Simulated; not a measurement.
# Optical spectrum of MoS2, level by level

How far do the settings move the optical read-outs of MoS2?

Program: an electronic-structure code. Level of theory: DFT, PBE, plane-wave PAW, default files, scalar-relativistic, independent-particle optical response without local fields. Results are calculated unless marked as measured.

## Step 1: The structure

It takes space group R3m (No. 160, trigonal). Conventional cell: a = 3.160 Å, b = 3.160 Å, c = 18.450 Å, α = 90.00°, β = 90.00°, γ = 120.00°. Nearest to Mo lie 6 S at 2.39 Å. Nearest to S lie 3 Mo at 2.39 Å. Nearest to S lie 3 Mo at 2.39 Å. Farther neighbours and most contacts between anions are not listed.

## Step 2: Spectrum

With the density converged, the vertical transitions are summed over the zone.

input.yaml reads:

```yaml
crystal:
  lattice:
    - [1.58, 0.9122134253, 6.15]
    - [-1.58, 0.9122134253, 6.15]
    - [0.0, -1.8244268506, 6.15]
  atoms:
    - { symbol: Mo, position: [0.0, 0.0, 0.0] }
    - { symbol: S, position: [0.417, 0.417, 0.417] }
    - { symbol: S, position: [0.25, 0.25, 0.25] }
kpoints:
  mp_grid: { grid: [8, 8, 8] }
scf:
  occupations: { method: fixed }
hamiltonian:
  xc: pbe
  pseudopotentials: { kind: paw }
output:
  optics:
    e_range: [0, 22]
    de: 0.05
    sigma: 0.15
    nscf_kmesh: { grid: [12, 12, 12] }
    bands: { spectra_wanted_up_to: 22 }
```

Started as:

```bash
$ dft run input.yaml --threads 4 --pin off --max-ram 8192MiB --backend cpu --events-out ev --progress --plain --runs-dir out
```

Numbers of over 12 decimals in the logs are rounded to 6 here.

Log:

```text
[...]
Crystal: 3 atoms, lattice volume = 53.184 Å³
Basis set: ecut = 420 eV, 1011 PW (Γ), FFT grids on a1−a3, a2−a3, a3
Bands: 17, of which v1, the nominal top of the filled ones, is band 13 counted from 1 (12 counted from 0)
[...]
Space group: R3m (ITA 160), of the structure as read, at distance tolerance 3.8e-5 Å
k-points: 65 of 512 (time reversal used)
[...]
preconditioner: auto → none  [insulator: Δε(μ)=1.031 eV  Ē_g=8.245 eV  n_scr=16 (ndim 8)  ℏωp=21.6 eV  f_vac=0.016  ε∞_Penn≈7.9]
[...]
SCF 1 converged in 11 iterations: F = -6762.752204 eV  dr2 = 2.64e-12
[...]
SCF converged after 11 iterations
Free energy (F): -6762.752204 eV
[...]
Fermi energy:    11.094671 eV
[...]
(head of the table of spectra)
# eps_inf(xx yy zz) = 16.083395 16.083395 9.604450
# eps_inf_bands = all
# eps_inf_summed_bands(xx yy zz) = 16.057049 16.057049 9.580434
# eps_inf_completed(xx yy zz) = 16.083395 16.083395 9.604450
# k_sum = mesh_cells
# eps2_relative_error = 0.0012
# eps_inf_relative_error = 0.0037
# f_sum_n_eff(xx yy zz) = 21.023327 21.023327 21.141110 of n_electrons = 26.000000
# f_sum_n_eff_momentum_only(xx yy zz) = 22.429184 22.429184 22.485713
# n_bands = 45
# n_bands_set_by = photon_energy
# valid_up_to_ev = 30.391418
# evaluated_top_ev = 94.900000
# all_electron_strengths = true
# band_completion = completed
# lanczos_steps = 9
# wanted_up_to_ev = 22.000000
# change_inside_cells = 0.0017 (estimated)
```

Elapsed: 48 s, on 4 threads of Intel Xeon Platinum 8488C (Sapphire Rapids), shared host; peak memory 1.6 GiB.

Read-outs, printed or worked out from the files:

- electronic dielectric constant ε∞, mean over x, y and z (by symmetry where fewer were run): 13.92
- absorption onset, first axis (α over 10⁴ cm⁻¹, or the direct gap if that lies higher): 1.709 eV
- main peak of Im epsilon, first axis: 2.868 eV
- photocurrent from vertical transitions in a film 500 nm thick on a perfect mirror (two passes), AM1.5G, no front reflection, all carriers collected: 22.21 mA/cm²
- least direct gap on the mesh: 1.709 eV
- bands summed: 45
- spectra valid up to: 30.39 eV
- program's estimate of the k-sum error in Im epsilon: 0.12 %
- electrons in the f-sum: 21.02

The Im ε has structure finer than the step of the table below, so its rows give means over 1 eV, whole bins alone (the curve runs from 0 to 22 eV). Peaks (eV: height): E ∥ x or y 2.9: 33.5, 10.4: 6.13; E ∥ z 5.8: 20.9, 8.6: 9.06.

Table of Im ε by photon energy; means over each step:

```csv
photon energy (eV),E ∥ x or y,E ∥ z
1,0.00935,0
2,8.08,0.680
3,25.3,4.63
4,14.7,5.52
5,12.5,15.8
6,8.12,14.7
7,5.42,5.09
8,3.04,5.90
9,2.55,7.99
10,4.95,7.72
11,4.91,4.15
12,4.10,4.14
13,2.77,2.78
14,2.41,2.23
15,1.79,1.31
16,1.20,1.00
17,0.869,0.663
18,0.580,0.470
19,0.377,0.345
20,0.296,0.301
21,0.234,0.232
```

## Step 3: Sum at the mesh points, 12×12×12

Without k·p interpolation the sum runs over the mesh points alone, as most programs do it; it is cheaper and noisier.

Changes to input.yaml since step 2:

```diff
@@ -22,2 +22,3 @@
     nscf_kmesh: { grid: [12, 12, 12] }
+    kdotp_interpolation: "off"
     bands: { spectra_wanted_up_to: 22 }
```

Log:

```text
[...]
Crystal: 3 atoms, lattice volume = 53.184 Å³
Basis set: ecut = 420 eV, 1011 PW (Γ), FFT grids on a1−a3, a2−a3, a3
Bands: 17, of which v1, the nominal top of the filled ones, is band 13 counted from 1 (12 counted from 0)
[...]
k-points: 65 of 512 (time reversal used)
[...]
SCF 1 converged in 11 iterations: F = -6762.752204 eV  dr2 = 2.64e-12
[...]
SCF converged after 11 iterations
Free energy (F): -6762.752204 eV
[...]
Fermi energy:    11.094671 eV
[...]
(head of the table of spectra)
# eps_inf(xx yy zz) = 16.098232 16.098232 9.604547
# eps_inf_bands = all
# eps_inf_summed_bands(xx yy zz) = 16.071902 16.071902 9.580542
# eps_inf_completed(xx yy zz) = 16.098232 16.098232 9.604547
# k_sum = mesh_points (output.optics.kdotp_interpolation: off)
# eps_inf_relative_error = 0.0096
# f_sum_n_eff(xx yy zz) = 21.025249 21.025249 21.141056 of n_electrons = 26.000000
# f_sum_n_eff_momentum_only(xx yy zz) = 22.429185 22.429185 22.484236
# n_bands = 45
# n_bands_set_by = photon_energy
# valid_up_to_ev = 30.391418
# evaluated_top_ev = 94.600000
# all_electron_strengths = true
# band_completion = completed
# lanczos_steps = 8
# wanted_up_to_ev = 22.000000
```

It took 25 s on 4 threads; peak memory 0.8 GiB.

Read-outs, printed or worked out from the files:

* electronic dielectric constant ε∞, mean over x, y and z (by symmetry where fewer were run): 13.93
* electrons in the f-sum: 21.03

The sum runs over mesh points 0.19 Å⁻¹ apart with no interpolation, so peaks are partly noise of the mesh and static values carry its error.

The Im ε, E ∥ x or y has structure finer than the step of the table below, so its rows give means over 0.5 eV, whole bins alone (the curve runs from 0 to 22 eV). Peaks (eV: height): base run 2.85: 33.5, 10.40: 6.13; sum at the mesh points, 12×12×12 2.85: 35.8, 4.45: 18.4, 10.05: 6.50.

The runs together, line E ∥ x or y. Im ε, E ∥ x or y against photon energy; means over each step:

```
photon energy (eV)  base run  sum at the mesh points, 12×12×12
               1.0         0                                 0
               1.5      1.15                              1.95
               2.0      7.64                              7.58
               2.5      21.4                              20.2
               3.0      28.4                              28.6
               3.5      15.5                              15.7
               4.0      14.3                              14.2
               4.5      15.4                              15.9
               5.0      12.7                              12.4
               5.5      8.85                              9.09
               6.0      8.38                              8.23
               6.5      7.43                              7.26
               7.0      5.33                              5.52
               7.5      3.88                              3.83
               8.0      3.22                              3.25
               8.5      1.74                              1.65
               9.0      2.40                              2.52
               9.5      3.81                              3.51
              10.0      4.86                              5.54
              10.5      5.70                              5.03
              11.0      4.79                              5.12
              11.5      4.57                              4.46
              12.0      4.15                              4.14
              12.5      3.41                              3.38
              13.0      2.71                              2.75
              13.5      2.60                              2.68
              14.0      2.32                              2.26
              14.5      2.16                              2.13
              15.0      1.73                              1.72
              15.5      1.53                              1.59
              16.0      1.19                              1.16
              16.5      1.01                             0.987
              17.0     0.866                             0.902
              17.5     0.716                             0.714
              18.0     0.585                             0.560
              18.5     0.441                             0.441
              19.0     0.371                             0.381
              19.5     0.349                             0.356
              20.0     0.290                             0.286
              20.5     0.256                             0.257
              21.0     0.229                             0.219
              21.5     0.220                             0.229
```

ε∞ stays at 13.9 and the least direct gap stays at 1.71 eV, in 52 % of the base run's time.

## Step 4: Norm-conserving files

The geometry of step 2 again, with the potentials and the cutoff changed.

Another family of potentials for the same physics.

This step: DFT, PBE, plane waves, norm-conserving files, scalar-relativistic, independent-particle optical response without local fields.

Changes to input.yaml since step 3:

```diff
@@ -15,3 +15,3 @@
   xc: pbe
-  pseudopotentials: { kind: paw }
+  pseudopotentials: { kind: nc }
 output:
@@ -22,3 +22,2 @@
     nscf_kmesh: { grid: [12, 12, 12] }
-    kdotp_interpolation: "off"
     bands: { spectra_wanted_up_to: 22 }
```

The cutoff isn't typed and follows the default for these files.

Log:

```text
[...]
Crystal: 3 atoms, lattice volume = 53.184 Å³
Basis set: ecut = 1088.45545 eV, 4335 PW (Γ), FFT grids on a1−a3, a2−a3, a3
Bands: 17, of which v1, the nominal top of the filled ones, is band 13 counted from 1 (12 counted from 0)
[...]
k-points: 65 of 512 (time reversal used)
[...]
SCF 1 converged in 10 iterations: F = -2513.299672 eV  dr2 = 5.21e-9
[...]
SCF converged after 10 iterations
Free energy (F): -2513.299672 eV
[...]
Fermi energy:    11.192539 eV
[...]
(head of the table of spectra)
# eps_inf(xx yy zz) = 16.095580 16.095580 9.605854
# eps_inf_bands = all
# eps_inf_summed_bands(xx yy zz) = 16.070936 16.070936 9.583520
# eps_inf_completed(xx yy zz) = 16.095580 16.095580 9.605854
# k_sum = mesh_cells
# eps2_relative_error = 0.0013
# eps_inf_relative_error = 0.0037
# f_sum_n_eff(xx yy zz) = 21.215895 21.215895 21.316338 of n_electrons = 26.000000
# f_sum_n_eff_momentum_only(xx yy zz) = 25.294891 25.294891 25.392748
# n_bands = 45
# n_bands_set_by = photon_energy
# valid_up_to_ev = 30.401481
# evaluated_top_ev = 94.900000
# band_completion = completed
# lanczos_steps = 14
# wanted_up_to_ev = 22.000000
# change_inside_cells = 0.0016 (estimated)
```

The job ended after 1.7 min (4 threads; peak memory 2.8 GiB).

Numbers from this step:

- absorption onset, first axis (α over 10⁴ cm⁻¹, or the direct gap if that lies higher): 1.711 eV
- main peak of Im epsilon, first axis: 2.871 eV
- photocurrent from vertical transitions in a film 500 nm thick on a perfect mirror (two passes), AM1.5G, no front reflection, all carriers collected: 22.17 mA/cm²
- least direct gap on the mesh: 1.711 eV
- spectra valid up to: 30.40 eV
- program's estimate of the k-sum error in Im epsilon: 0.13 %
- electrons in the f-sum: 21.22

The Im ε, E ∥ x or y has structure finer than the step of the table below, so its rows give means over 1 eV, whole bins alone (the curve runs from 0 to 22 eV). Peaks (eV: height): base run 2.9: 33.5, 10.4: 6.13; norm-conserving files 2.9: 33.5, 10.4: 6.13.

The runs together, line E ∥ x or y. Table of Im ε, E ∥ x or y by photon energy; means over each step:

```
photon energy (eV)  base run  norm-conserving files
                 1   0.00935                0.00902
                 2      8.08                   8.06
                 3      25.3                   25.3
                 4      14.7                   14.7
                 5      12.5                   12.5
                 6      8.12                   8.12
                 7      5.42                   5.43
                 8      3.04                   3.04
                 9      2.55                   2.54
                10      4.95                   4.93
                11      4.91                   4.93
                12      4.10                   4.13
                13      2.77                   2.80
                14      2.41                   2.44
                15      1.79                   1.83
                16      1.20                   1.23
                17     0.869                  0.891
                18     0.580                  0.597
                19     0.377                  0.387
                20     0.296                  0.304
                21     0.234                  0.240
```

ε∞ stays at 13.9, the least direct gap stays at 1.71 eV, the onset stays at 1.71 eV and the main peak stays at 2.87 eV, at 2.2 times the base run's time.

## Step 5: The ladder

Times are for 4 threads of Intel Xeon Platinum 8488C (Sapphire Rapids), shared host. The runs compared:

| no. | run | electronic dielectric constant ε∞, mean over x, y and z (by symmetry where fewer were run) | least direct gap on the mesh (eV) | time | memory (GiB) |
| --- | --- | --- | --- | --- | --- |
| 1 | spectrum | 13.92 | 1.709 | 48 s | 1.6 |
| 2 | sum at the mesh points, 12×12×12 (k not converged) | 13.93 | 1.709 | 25 s | 0.80 |
| 3 | norm-conserving files | 13.93 | 1.711 | 1.7 min | 2.8 |

## Step 6: Summary of results

```yaml
electronic_dielectric_constant_eps_infinity_mean_over_x_y_and_z_by_symmetry_where_fewer_were_run_independent_particles: 13.9
absorption_onset_first_axis_alpha_over_1e4_cm_minus1_or_the_direct_gap_if_that_lies_higher: 1.71 eV
main_peak_of_im_epsilon_first_axis: 2.87 eV
photocurrent_from_vertical_transitions_in_a_film_500_nm_thick_on_a_perfect_mirror_two_passes_am1p5g_no_front_reflection_all_carriers_collected: 22.2 mA/cm²
```

ε∞ changes by under 1 % in “sum at the mesh points, 12×12×12” and “norm-conserving files”. Lines 0.15 eV wide carry a tail of absorption under the direct gap, past the threshold already at 1.55 eV. Excitons and phonon-assisted transitions are missing, and so are local fields; PBE gaps are as a rule too small, which pulls the onset down and ε∞ up. In the base run ε includes the program's bounded estimate of what the bands above those summed add.

[Logs are printed without paths, hosts, clocks, repeated set-up lines and the standing remarks that a program may print on its own settings, such as how far it seeks lower states.]

[Hosts, paths, dates, database ids (printed as entryN), source tags and the programs' standing remarks are cut or masked in the printed files.]
